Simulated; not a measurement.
# SrHfO3 (Pm-3m): following an unstable mode

Wanted: the energy along a soft mode of SrHfO3 (Pm-3m) and the structure at the end.

Program: an electronic-structure code. Level of theory: DFT PBEsol, scalar-relativistic, plane waves, PAW; PAW set soft_1. Results are calculated unless marked as measured.

## 1. The starting structure

Symmetry: Pm-3m, No. 221, cubic system. Conventional cell: a = 4.106 Å, b = 4.106 Å, c = 4.106 Å, α = 90.00°, β = 90.00°, γ = 90.00°. Sr has 12 O at 2.90 Å nearest. Hf has 6 O at 2.05 Å nearest. Nearest to O lie 2 Hf at 2.05 Å and 4 Sr at 2.90 Å. Farther neighbours and most contacts between anions are not listed.

## 2. The dispersion

The cell comes from relaxations at this level that are not shown. Stability and thermal properties need the whole zone. Linear response on a 4×4×4 q mesh gives force constants as far as a supercell of that size would, and the tensors from the zone-centre run are typed in so that the long-range dipole term is interpolated apart.

File input.yaml:

```yaml
crystal:
  lattice:
    - [4.1062438811, 0.0, 0.0]
    - [0.0, 4.1062438811, 0.0]
    - [0.0, 0.0, 4.1062438811]
  atoms:
    - { symbol: Sr, position: [0.5, 0.5, 0.5] }
    - { symbol: Hf, position: [0.0, 0.0, 0.0] }
    - { symbol: O, position: [0.5, 0.0, 0.0] }
    - { symbol: O, position: [0.0, 0.5, 0.0] }
    - { symbol: O, position: [0.0, 0.0, 0.5] }
kpoints:
  mp_grid: { grid: [8, 8, 8] }
hamiltonian:
  xc: pbesol
  pseudopotentials: { kind: paw, paw: { folder: soft_1 }, xc_functional: pbe }
scf:
  occupations: { method: fixed }
output:
  eigenvalues: true
phonons:
  method: dfpt
  qmesh: [4, 4, 4]
  temperatures: { t_max: 1000, t_step: 50 }
  qpath:
    path:
      - [[0.0, 0.0, 0.0], [0.0, 0.5, 0.0], [0.5, 0.5, 0.0], [0.0, 0.0, 0.0], [0.5, 0.5, 0.5], [0.0, 0.5, 0.0]]
      - [[0.5, 0.5, 0.5], [0.5, 0.5, 0.0]]
    npoints: 10
  non_analytic_term:
    high_frequency_dielectric_tensor: [[4.4716, 0.0, 0.0], [0.0, 4.4716, 0.0], [0.0, 0.0, 4.4716]]
    born_effective_charges:
      - { species: Sr, tensor: [[2.5895, 0.0, 0.0], [0.0, 2.5895, 0.0], [0.0, 0.0, 2.5895]] }
      - { species: Hf, tensor: [[5.7673, 0.0, 0.0], [0.0, 5.7673, 0.0], [0.0, 0.0, 5.7673]] }
      - { species: O, tensor: [[-4.6434, 0.0, 0.0], [0.0, -1.8567, 0.0], [0.0, 0.0, -1.8567]] }
      - { species: O, tensor: [[-1.8567, 0.0, 0.0], [0.0, -4.6434, 0.0], [0.0, 0.0, -1.8567]] }
      - { species: O, tensor: [[-1.8567, 0.0, 0.0], [0.0, -1.8567, 0.0], [0.0, 0.0, -4.6434]] }
    source: "zone-centre run at this cell"
```

The run is started by

```bash
> dft run input.yaml --threads 4 --pin off --max-ram 10240MiB --backend cpu --events-out ev --progress --plain --runs-dir out
```

Numbers of over 12 decimals in the logs are rounded to 6 here.

The program printed:

```text
Engine: dft, aarch64-unknown-linux-gnu
Pseudopotentials: kind: paw
Pseudopotential: Sr, paw, valence charge 10, recommended cutoff 420 eV (normal), soft_1/Sr.paw
Pseudopotential: Hf, paw, valence charge 26, recommended cutoff 420 eV (normal), soft_1/Hf.paw
Pseudopotential: O, paw, valence charge 6, recommended cutoff 420 eV (normal), soft_1/O.paw
Functional definition: PBEsol
  exchange = pbesol_x
  correlation = pbesol_c
Crystal: 5 atoms, lattice volume = 69.236 Å³
Basis set: ecut = 420 eV, 1357 PW (Γ), exchange–correlation on 60×60×60 points (8 copies of the dense FFT grid, shifted against one another)
Bands: 33, of which v1, the nominal top of the filled ones, is band 27 counted from 1 (26 counted from 0)
Symmetry: 48 space group operations
k-points: 35 of 512
Non-local potential: Sr, projectors of the file, l = 0: 3, l = 1: 2, l = 2: 2
Non-local potential: Hf, projectors of the file, l = 0: 3, l = 1: 2, l = 2: 2, l = 3: 3
Non-local potential: O, projectors of the file, l = 0: 2, l = 1: 2, l = 2: 1
PAW form: soft (Blöchl's): semilocal exchange-correlation on the pseudo side does not see the compensation charge
PAW frozen core: Sr, regenerated for the run's functional, and the local potential with it (the file was generated under x = pbe(κ = 0.804, μ = 0.219515), c = pbe(β = 0.066725))
PAW frozen core: Hf, regenerated for the run's functional, and the local potential with it (the file was generated under x = pbe(κ = 0.804, μ = 0.219515), c = pbe(β = 0.066725))
PAW frozen core: O, regenerated for the run's functional, and the local potential with it (the file was generated under x = pbe(κ = 0.804, μ = 0.219515), c = pbe(β = 0.066725))
PAW one-centre angular grid: Sr, 110 points (default); XC on 64 Gauss nodes
PAW one-centre angular grid: Hf, 590 points (default); XC on 64 Gauss nodes
PAW one-centre angular grid: O, 110 points (default); XC on 64 Gauss nodes
Initial density: superposition of atomic densities (chi_scale 0.1, normalization cell, long waves kept (reshape's long-wave potential 0.00 eV rms))
Initial wavefunctions: pseudopotential atomic-orbital guess
Functional: x = pbesol(κ = 0.804, μ = 0.123457), c = pbesol(β = 0.046)
SCF iter   1: F=—  HF=-20784.020179 eV  |F-HF|=—  |Δ(HF+E_count)|=         —  Δρ=9.19e-2  dr2=4.77e0  ethr=3.10e-3  ⟨swp⟩=5.1  Hψ=4339  notcnv=0  defer=110
preconditioner: auto → Resta (q_TF=auto, 2.618 Å⁻¹)  ε∞=4.7  [insulator: Δε(μ)=2.194 eV  Ē_g=15.450 eV  n_scr=18 (ndim 8)  ℏωp=29.6 eV  f_vac=0.000  ε∞_Penn≈4.7]
SCF iter   2: F=—  HF=-20782.960507 eV  |F-HF|=—  |Δ(HF+E_count)|=    1.06e0  Δρ=3.39e-2  dr2=6.99e-1  ethr=3.10e-3  ⟨swp⟩=2.8  Hψ=2575  notcnv=0  defer=105
SCF iter   3: F=—  HF=-20782.799260 eV  |F-HF|=—  |Δ(HF+E_count)|=   1.61e-1  Δρ=1.88e-2  dr2=2.10e-1  ethr=1.29e-3  ⟨swp⟩=2.0  Hψ=1778  notcnv=0  defer=120
SCF iter   4: F=—  HF=-20782.772916 eV  |F-HF|=—  |Δ(HF+E_count)|=   2.63e-2  Δρ=6.10e-3  dr2=1.35e-2  ethr=3.88e-4  ⟨swp⟩=3.0  Hψ=2195  notcnv=0  defer=127
SCF iter   5: F=—  HF=-20782.779760 eV  |F-HF|=—  |Δ(HF+E_count)|=   6.84e-3  Δρ=2.40e-3  dr2=3.39e-3  ethr=2.51e-5  ⟨swp⟩=2.0  Hψ=1945  notcnv=0  defer=134
SCF iter   6: F=—  HF=-20782.780317 eV  |F-HF|=—  |Δ(HF+E_count)|=   5.57e-4  Δρ=4.06e-4  dr2=1.16e-4  ethr=6.28e-6  ⟨swp⟩=2.2  Hψ=2126  notcnv=0  defer=134
SCF iter   7: F=—  HF=-20782.780477 eV  |F-HF|=—  |Δ(HF+E_count)|=   1.61e-4  Δρ=1.58e-4  dr2=1.88e-5  ethr=2.14e-7  ⟨swp⟩=2.0  Hψ=2046  notcnv=0  defer=120
SCF iter   8: F=—  HF=-20782.780501 eV  |F-HF|=—  |Δ(HF+E_count)|=   2.41e-5  Δρ=5.14e-5  dr2=2.14e-6  ethr=3.48e-8  ⟨swp⟩=2.0  Hψ=1972  notcnv=0  defer=87
SCF iter   9: F=—  HF=-20782.780495 eV  |F-HF|=—  |Δ(HF+E_count)|=   6.04e-6  Δρ=1.07e-5  dr2=1.04e-7  ethr=3.95e-9  ⟨swp⟩=2.3  Hψ=1901  notcnv=0  defer=75
SCF iter  10: F=—  HF=-20782.780495 eV  |F-HF|=—  |Δ(HF+E_count)|=   3.98e-9  Δρ=1.62e-6  dr2=1.32e-9  ethr=1.93e-10  ⟨swp⟩=2.2  Hψ=1886  notcnv=0  defer=75
SCF iter  11: F=—  HF=-20782.780495 eV  |F-HF|=—  |Δ(HF+E_count)|=  6.08e-10  Δρ=3.17e-7  dr2=5.14e-11  ethr=2.44e-12  ⟨swp⟩=2.3  Hψ=2031  notcnv=0  defer=75
SCF iter  12: F=—  HF=-20782.780495 eV  |F-HF|=—  |Δ(HF+E_count)|=  1.09e-11  Δρ=1.51e-7  dr2=1.07e-11  ethr=1.00e-12  ⟨swp⟩=15.7  Hψ=8139  notcnv=0
SCF iter  13: F=-20782.780495 eV  HF=-20782.780495 eV  |F-HF|=7.28e-12  |Δ(HF+E_count)|=  7.28e-12  Δρ=1.79e-8  dr2=1.23e-13  ethr=1.00e-12  ⟨swp⟩=6.0  Hψ=5133  notcnv=0
SCF 1 converged in 13 iterations: F = -20782.780495 eV  dr2 = 1.23e-13
  greatest PAW one-centre occupation: 0.999 electrons in one spin orbital (limit 2), on the Hf atom at site 1 (counted from 0), in its partial waves of l = 0
NSCF: frozen V_eff on 35 k-points
NSCF: frozen V_eff on 125 k-points
DFPT response loops at q = (0, 0, 0) (fractional): preconditioner auto → none (the input reference at scf.mixing.eps_inf says where Resta's filter doesn't serve); β = 0.50; Broyden in place of MSR1
NSCF: frozen V_eff on 400 k-points
DFPT response loops at q = (0, 0, 0.25) (fractional): preconditioner auto → Resta (q_TF=auto, 2.618 Å⁻¹)  ε∞=4.0 (no band partly filled); β = 1.00, the filter's whole step (`scf.mixing.beta` (0.50) is not read by the response loops at its default; to damp them type it under 1.00, their step now; it binds the ground state too); Broyden in place of MSR1
NSCF: frozen V_eff on 250 k-points
DFPT response loops at q = (0, 0, -0.5) (fractional): mixed as the last ones told, above
NSCF: frozen V_eff on 640 k-points
DFPT response loops at q = (0, 0.25, 0.25) (fractional): mixed as the last ones told, above
NSCF: frozen V_eff on 400 k-points
DFPT response loops at q = (0, 0.25, -0.5) (fractional): mixed as the last ones told, above
NSCF: frozen V_eff on 250 k-points
DFPT response loops at q = (0, -0.5, -0.5) (fractional): mixed as the last ones told, above
NSCF: frozen V_eff on 1024 k-points
DFPT response loops at q = (0.25, 0.25, 0.25) (fractional): preconditioner auto → none (the input reference at scf.mixing.eps_inf says where Resta's filter doesn't serve); β = 0.50; Broyden in place of MSR1
NSCF: frozen V_eff on 640 k-points
DFPT response loops at q = (0.25, 0.25, -0.5) (fractional): preconditioner auto → Resta (q_TF=auto, 2.618 Å⁻¹)  ε∞=4.0 (no band partly filled); β = 1.00, the filter's whole step (`scf.mixing.beta` (0.50) is not read by the response loops at its default; to damp them type it under 1.00, their step now; it binds the ground state too); Broyden in place of MSR1
NSCF: frozen V_eff on 400 k-points
DFPT response loops at q = (0.25, -0.5, -0.5) (fractional): mixed as the last ones told, above
NSCF: frozen V_eff on 250 k-points
DFPT response loops at q = (-0.5, -0.5, -0.5) (fractional): preconditioner auto → none (the input reference at scf.mixing.eps_inf says where Resta's filter doesn't serve); β = 0.50; Broyden in place of MSR1
SCF converged after 13 iterations
Free energy (F): -20782.780495 eV
Harris-Foulkes:  -20782.780495 eV  (|F-HF|=7.28e-12)
Internal energy: -20782.780495 eV  (E = F + TS)
E sigma→0 (E₀):  -20782.780495 eV
Fermi energy:    10.345416 eV
--- Per-component energies (eV) ---
  E_band       = -152.080130
  E_kinetic    = 1145.115203
  E_local      = -9516.679197  (includes V_loc(G=0)·N_el)
  E_nonlocal   = 464.288178
  E_hartree    = 4341.737270
  E_xc         = -651.962753
  E_vxc        = -684.174891  (∫ρ·V_xc dr)
  E_paw        = -10692.054576  (= ΣΔE_a)
  E_vpaw       = -244.106274  (= ΣTr[D̂ρ^β])
  E_aug_tail   = 0.002306  (compensation charges beyond the density's cutoff)
  E_ewald      = -5874.718195
  E_core_change = 1.491268  (= ΣΔE_core)
  E_smearing   = -0.000000  (= −TS)
  E_closure    = 0.000000  (closes the sum)
  Σ components = -20782.780495   (vs F -20782.780495, Δ=0.00e0)
--- Band table (eV; the first three rows and the last of 35) ---
  k-point 0: bands = [... 23 lower, 9.3645, 10.1693, 10.1693, 10.1693, 14.0693, 14.0693, 14.0693, 14.9104, ... 2 higher]
  k-point 1: bands = [... 23 lower, 9.2511, 9.6540, 10.1144, 10.1144, 14.1375, 14.4587, 14.4587, 15.2575, ... 2 higher]
  k-point 2: bands = [... 23 lower, 8.8342, 9.0011, 10.0330, 10.0330, 14.3202, 15.3863, 15.3863, 15.9450, ... 2 higher]
  k-point 34: bands = [... 23 lower, 6.8131, 10.3454, 10.3454, 10.3454, 16.5501, 16.5501, 16.5501, 18.6052, ... 2 higher]
--- Phonons (Γ-DFPT): 4 representative perturbations + reference (Σ response iterations 12) ---
  ASR residual: 2.061e-5 → 0.000e0 eV/Å²; symmetrization residual: 3.334e-6 eV/Å²
  ASR residual per site (eV/Å²): 8.54e-6 1.97e-5 2.06e-5 2.06e-5 2.06e-5
  Γ frequencies (cm⁻¹): -58.73 -58.73 -58.73 0.00 0.00 0.00 120.14 120.14 120.14 179.47 179.47 179.47 587.72 587.72 587.72
--- Phonons (arbitrary-q DFPT): 10 irreducible q on the 4×4×4 mesh ---
  q = [0.0000, 0.0000, 0.0000] (star 1, of the zone-centre solve; hermiticity 3.67e-7, symmetrization 4.55e-12): -58.73 -58.73 -58.73 -0.00 0.00 0.00 120.14 120.14 120.14 179.47 179.47 179.47 587.72 587.72 587.72
  q = [0.0000, 0.0000, 0.2500] (star 6, 9 solved perturbations in 1560 linear systems a pass and spin channel, the states on 200 of 512 k-point pairs; hermiticity 1.58e-7, symmetrization 5.62e-13): -14.18 -14.18 51.58 51.58 114.11 144.65 149.15 153.06 153.06 201.87 201.87 360.90 583.86 583.86 777.68
  q = [0.0000, 0.0000, -0.5000] (star 3, 9 solved perturbations in 975 linear systems a pass and spin channel, the states on 125 of 512 k-point pairs; hermiticity 1.10e-7, symmetrization 3.57e-12): 46.19 46.19 64.77 64.77 144.50 156.88 156.88 170.92 176.89 240.46 240.46 372.11 579.66 579.66 798.27
  q = [0.0000, 0.2500, 0.2500] (star 12, 9 solved perturbations in 2460 linear systems a pass and spin channel, the states on 320 of 512 k-point pairs; hermiticity 1.59e-7, symmetrization 1.28e-13): -60.96 38.95 39.03 84.85 88.76 130.31 140.61 194.48 205.49 239.97 250.83 370.40 580.06 624.35 798.78
  q = [0.0000, 0.2500, -0.5000] (star 12, 15 solved perturbations on 200 of 512 k-point pairs; hermiticity 9.08e-8, symmetrization 2.97e-14): -85.79 43.06 55.94 61.66 96.89 134.42 171.41 200.84 241.10 259.01 286.45 379.30 575.91 631.10 818.40
  q = [0.0000, -0.5000, -0.5000] (star 3, 9 solved perturbations in 975 linear systems a pass and spin channel, the states on 125 of 512 k-point pairs; hermiticity 1.24e-7, symmetrization 2.23e-13): -163.58 -19.39 -19.39 63.98 104.61 166.96 166.96 241.82 241.82 301.89 301.89 386.79 571.82 649.82 838.46
  q = [0.2500, 0.2500, 0.2500] (star 8, 4 solved perturbations in 1376 linear systems a pass and spin channel, the states on 512 of 512 k-point pairs; hermiticity 7.02e-8, symmetrization 1.57e-12): -70.54 -39.11 -39.11 66.38 66.38 76.75 178.98 192.05 192.05 299.07 299.07 370.85 620.24 620.24 817.43
  q = [0.2500, 0.2500, -0.5000] (star 12, 9 solved perturbations in 2460 linear systems a pass and spin channel, the states on 320 of 512 k-point pairs; hermiticity 1.10e-7, symmetrization 5.81e-13): -108.29 -67.72 -17.56 57.98 59.79 80.59 182.17 186.06 238.74 314.86 327.49 375.25 616.06 632.69 835.22
  q = [0.2500, -0.5000, -0.5000] (star 6, 9 solved perturbations in 1560 linear systems a pass and spin channel, the states on 200 of 512 k-point pairs; hermiticity 1.38e-7, symmetrization 2.68e-13): -169.75 -93.24 -93.24 67.44 67.80 67.80 177.61 236.13 236.13 342.54 342.54 376.41 618.57 645.18 852.04
  q = [-0.5000, -0.5000, -0.5000] (star 1, 4 solved perturbations in 350 linear systems a pass and spin channel, the states on 125 of 512 k-point pairs; hermiticity 1.31e-7, symmetrization 4.01e-12): -175.84 -175.84 -175.84 68.29 68.29 68.29 230.33 230.33 230.33 365.51 365.51 365.51 640.48 640.48 866.08
  sum rule: each row above includes the acoustic sum rule's correction from the zone centre's row sums; it moved no ω² by more than (0.59 cm⁻¹)²
  mesh force constants: q→R imaginary residual 1.28e-18; ASR residual 2.061e-5 → 0.000e0 eV/Å²; symmetrization residual 3.908e-14 eV/Å²
  interpolated dispersion: 63 rows × 15 modes
  density of states and harmonic sums: on the 16×16×16 q-mesh, interpolated from the force constants of a 4×4×4 supercell (with the dipole–dipole term of supplied tensors)
  largest difference from the sums on the solved wave vectors: F 1.00e-1 eV, S 1.35e-4 and C_V 3.45e-5 eV/K
  zero-point energy: 0.239812 eV/cell   skipped modes (ω ≤ 0): 292, of them read as no rigid motion or as one in doubt: 289 (1.660e0 modes/cell left out, lowest -175.84 cm⁻¹)   left out of the sums: 1.11e-1 of the cell's modes: C_V's classical limit lies that fraction below 3 k_B per atom; for a crystal, a wire or a layer, F and S can be off by more, and a phonons.interpolated_qmesh denser along its periods is the remedy for the sampling
```

The job ended after 17 min (4 threads of Arm Neoverse V1, shared host; peak memory 2.8 GiB).

Numbers from this step:

```yaml
gap_on_the_k_mesh: 3.724 eV
volume_per_atom: 13.85 Å³
sum_rule_residual_before_enforcement: 2.06e-5 eV/Å²
lowest_frequency_on_the_path: -175.8 cm⁻¹
point_group: m-3m
highest_frequency_on_the_path_or_at_a_solved_wavevector: 866.1 cm⁻¹
highest_optical_mode_at_the_zone_centre_no_lo_to_term: 587.7 cm⁻¹
lowest_optical_zone_centre_mode: -58.73 cm⁻¹
lowest_mode_on_the_q_mesh_acoustic_modes_at_gamma_apart: -175.8 cm⁻¹
```

Frequencies (cm⁻¹) solved at each irreducible wavevector; negative means imaginary. Frequencies by wavevector, by row:

| q in reciprocal lattice units | star | mode 1 | mode 2 | mode 3 | mode 4 | mode 13 | mode 14 | mode 15 |
| --- | --- | --- | --- | --- | --- | --- | --- | --- |
| 0 0 0 | 1 | -58.7 | -58.7 | -58.7 | 0 | 587.7 | 587.7 | 587.7 |
| 0 0 0.25 | 6 | -14.2 | -14.2 | 51.6 | 51.6 | 583.9 | 583.9 | 777.7 |
| 0 0 -0.5 | 3 | 46.2 | 46.2 | 64.8 | 64.8 | 579.7 | 579.7 | 798.3 |
| 0 0.25 0.25 | 12 | -61 | 39 | 39 | 84.8 | 580.1 | 624.4 | 798.8 |
| 0 0.25 -0.5 | 12 | -85.8 | 43.1 | 55.9 | 61.7 | 575.9 | 631.1 | 818.4 |
| 0 -0.5 -0.5 | 3 | -163.6 | -19.4 | -19.4 | 64 | 571.8 | 649.8 | 838.5 |
| 0.25 0.25 0.25 | 8 | -70.5 | -39.1 | -39.1 | 66.4 | 620.2 | 620.2 | 817.4 |
| 0.25 0.25 -0.5 | 12 | -108.3 | -67.7 | -17.6 | 58 | 616.1 | 632.7 | 835.2 |
| 0.25 -0.5 -0.5 | 6 | -169.8 | -93.2 | -93.2 | 67.4 | 618.6 | 645.2 | 852 |
| -0.5 -0.5 -0.5 | 1 | -175.8 | -175.8 | -175.8 | 68.3 | 640.5 | 640.5 | 866.1 |

Interpolated from a 4×4×4 q mesh, with the LO-TO term (at Γ the limit along the path; where Γ stands inside the path, tables give the limit on arrival). Phonon branches along the path, in cm⁻¹:

| point | branch 1 | branch 2 | branch 3 | branch 4 | branch 12 | branch 13 | branch 14 | branch 15 |
| --- | --- | --- | --- | --- | --- | --- | --- | --- |
| Γ | -59 | -59 | 0 | 0 | 348 | 588 | 588 | 752 |
| halfway | -14 | -14 | 52 | 52 | 361 | 584 | 584 | 778 |
| X | 46 | 46 | 65 | 65 | 372 | 580 | 580 | 798 |
| halfway | -86 | 43 | 56 | 62 | 379 | 576 | 631 | 818 |
| M | -164 | -19 | -19 | 64 | 387 | 572 | 650 | 838 |
| halfway | -61 | 39 | 39 | 85 | 370 | 580 | 624 | 799 |
| Γ | -59 | -59 | 0 | 0 | 348 | 588 | 588 | 752 |
| halfway | -70 | -39 | -39 | 66 | 371 | 620 | 620 | 817 |
| R | -176 | -176 | -176 | 68 | 366 | 640 | 640 | 866 |
| halfway | -108 | -68 | -18 | 58 | 375 | 616 | 633 | 835 |
| X | 46 | 46 | 65 | 65 | 372 | 580 | 580 | 798 |
| jump to R | -176 | -176 | -176 | 68 | 366 | 640 | 640 | 866 |
| halfway | -170 | -93 | -93 | 67 | 376 | 619 | 645 | 852 |
| M | -164 | -19 | -19 | 64 | 387 | 572 | 650 | 838 |

Symmetry leaves 10 wavevectors to solve. The lowest mode among them, the acoustic zeros apart, lies at q = (-0.5, -0.5, -0.5) and is imaginary, 175.8i cm⁻¹, so the energy falls along it.

## 3. The mode frozen in, largest atomic shift 0 Å

The mode followed lies at q = (-0.5, -0.5, -0.5) with frequency 175.8i cm⁻¹ and is 3-fold degenerate, the softest among the wavevectors solved. At small amplitude the distorted cell has space group no. 74 by a symmetry search on the positions. The undistorted cell that holds it gives the zero of energy on the same k mesh.

System of this step: SrHfO3. The structure is cubic, space group Pm-3m (No. 221). The conventional cell has a = 4.106 Å, b = 4.106 Å, c = 4.106 Å, α = 90.00°, β = 90.00°, γ = 90.00°. Nearest to Sr lie 12 O at 2.90 Å. Nearest to Hf lie 6 O at 2.05 Å. Nearest to O lie 2 Hf at 2.05 Å and 4 Sr at 2.90 Å. Farther neighbours and most contacts between anions are not listed.

File input.yaml:

```yaml
crystal:
  lattice:
    - [4.1062438811, 4.1062438811, 0.0]
    - [4.1062438811, 0.0, 4.1062438811]
    - [4.1062438811, 0.0, -4.1062438811]
  atoms:
    - { symbol: Sr, position: [0.5, 0.25, 0.75] }
    - { symbol: Sr, position: [0.5, 0.75, 0.25] }
    - { symbol: Hf, position: [0.0, 0.0, 1.0] }
    - { symbol: Hf, position: [0.0, 0.5, 0.5] }
    - { symbol: O, position: [0.0, 0.75, 0.75] }
    - { symbol: O, position: [0.0, 0.25, 0.25] }
    - { symbol: O, position: [0.5, 0.25, 0.25] }
    - { symbol: O, position: [0.5, 0.75, 0.75] }
    - { symbol: O, position: [0.0, 0.25, 0.75] }
    - { symbol: O, position: [0.0, 0.75, 0.25] }
kpoints:
  mp_grid: { grid: [6, 6, 6] }
hamiltonian:
  xc: pbesol
  pseudopotentials: { kind: paw, paw: { folder: soft_1 }, xc_functional: pbe }
scf:
  occupations: { method: gaussian, width: 0.02 }
output:
  forces: true
  stress: true
  eigenvalues: true
```

The program printed:

```text
[...]
Crystal: 10 atoms, lattice volume = 138.473 Å³
Basis set: ecut = 420 eV, 2733 PW (Γ), exchange–correlation on 80×80×80 points (8 copies of the dense FFT grid, shifted against one another)
Bands: 65, of which v1, the nominal top of the filled ones, is band 54 counted from 1 (53 counted from 0)
Symmetry: 96 space group operations
[...]
k-points: 16 of 216
[...]
k-point 0: bands = [... 50 lower, 10.1693, 10.3454, 10.3454, 10.3454, 14.0693, 14.0693, 14.0693, 14.9104, ... 5 higher]
  k-point 1: bands = [... 50 lower, 9.9446, 10.1780, 10.1780, 10.2723, 14.4152, 14.4311, 14.4311, 15.3652, ... 5 higher]
  k-point 2: bands = [... 50 lower, 9.5899, 9.8228, 9.8228, 10.0785, 15.1462, 15.1462, 15.3162, 16.2651, ... 5 higher]
  k-point 15: bands = [... 50 lower, 9.4236, 9.5670, 9.7885, 10.0778, 15.2344, 16.3560, 16.7060, 16.8814, ... 5 higher]
[key lines of the parts left out:]
SCF converged after 10 iterations
Free energy (F): -41565.561186 eV
Fermi energy:    12.207360 eV
P = ⅓ Tr σ = -0.0005 GPa (-0.005 kbar)
```

The job ended after 3.2 s (4 threads; peak memory 0.56 GiB; 12 s of CPU time).

Numbers from this step:

```
pressure                         : -5.16e-4 GPa
energy from the undistorted cell : 0 meV/atom
```

At this level the gap is 3.72 eV on the k-mesh of the self-consistent run, which can miss the band edges.

[end of part 1 of 3]

[Logs are printed without paths, hosts, clocks, repeated set-up lines and the standing remarks that a program may print on its own settings, such as how far it seeks lower states.]

[Hosts, paths, dates, database ids (printed as entryN), source tags and the programs' standing remarks are cut or masked in the printed files.]
